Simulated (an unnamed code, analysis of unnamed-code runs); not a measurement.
```
! title: A hop of O in KTaO3 (Pm-3m), charge +2
! method: plane-wave PAW DFT, PBEsol; relaxation of all atoms of a defect supercell at fixed charge in a uniform background (and 1 further level or step)
! program: unnamed code
! settings of one run: cutoff 420 eV, 1×1×1 k-mesh, hop length ideal 2.81826 Å
! cost: 3 runs, 45 s in all on 8 threads of Arm Neoverse N1, shared host (the runs of this entry)
! notes: The cell carries charge +2 in a uniform background. One k-point samples the zone, so gaps and level spacings can miss the band edges. Limits: one k-point off the zone centre stands for the whole zone; periodic copies of the defect are only 6.9 Å apart; spin–orbit coupling, which can matter with heavy atoms, is left out.
! barrier forward: 1.53 eV
! barrier backward: 1.53 eV
! end less start: 0.00 eV
! hop length: 2.74 Å
! band iterations, as the log counts them: 8
CELL_PARAMETERS angstrom
-3.98562 3.98562 3.98562
3.98562 -3.98562 3.98562
3.98562 3.98562 -3.98562
ATOMIC_POSITIONS crystal
K 0.00111 0.99951 0.50044
K 0.00110 0.50136 0.00231
K 0.49922 0.99949 0.99860
K 0.49922 0.50132 0.50046
Ta 0.00016 0.00041 0.00043
Ta 0.01654 0.51678 0.50046
Ta 0.48381 0.98406 0.50045
Ta 0.50019 0.50043 0.00048
O 0.25714 0.00260 0.25525
O 0.24321 0.49826 0.74566
O 0.74754 0.00257 0.74566
O 0.25017 0.25042 0.00045
O 0.25017 0.75044 0.50047
O 0.75280 0.49827 0.25526
O 0.75018 0.75043 0.00047
O 0.99800 0.25306 0.25525
O 0.99801 0.74348 0.74567
O 0.50235 0.24780 0.74567
O 0.50232 0.75737 0.25525
```

[Logs are printed without paths, hosts, clocks, repeated set-up lines and the standing remarks that a program may print on its own settings, such as how far it seeks lower states.]

[Hosts, paths, dates, database ids (printed as entryN), source tags and the programs' standing remarks are cut or masked in the printed files.]
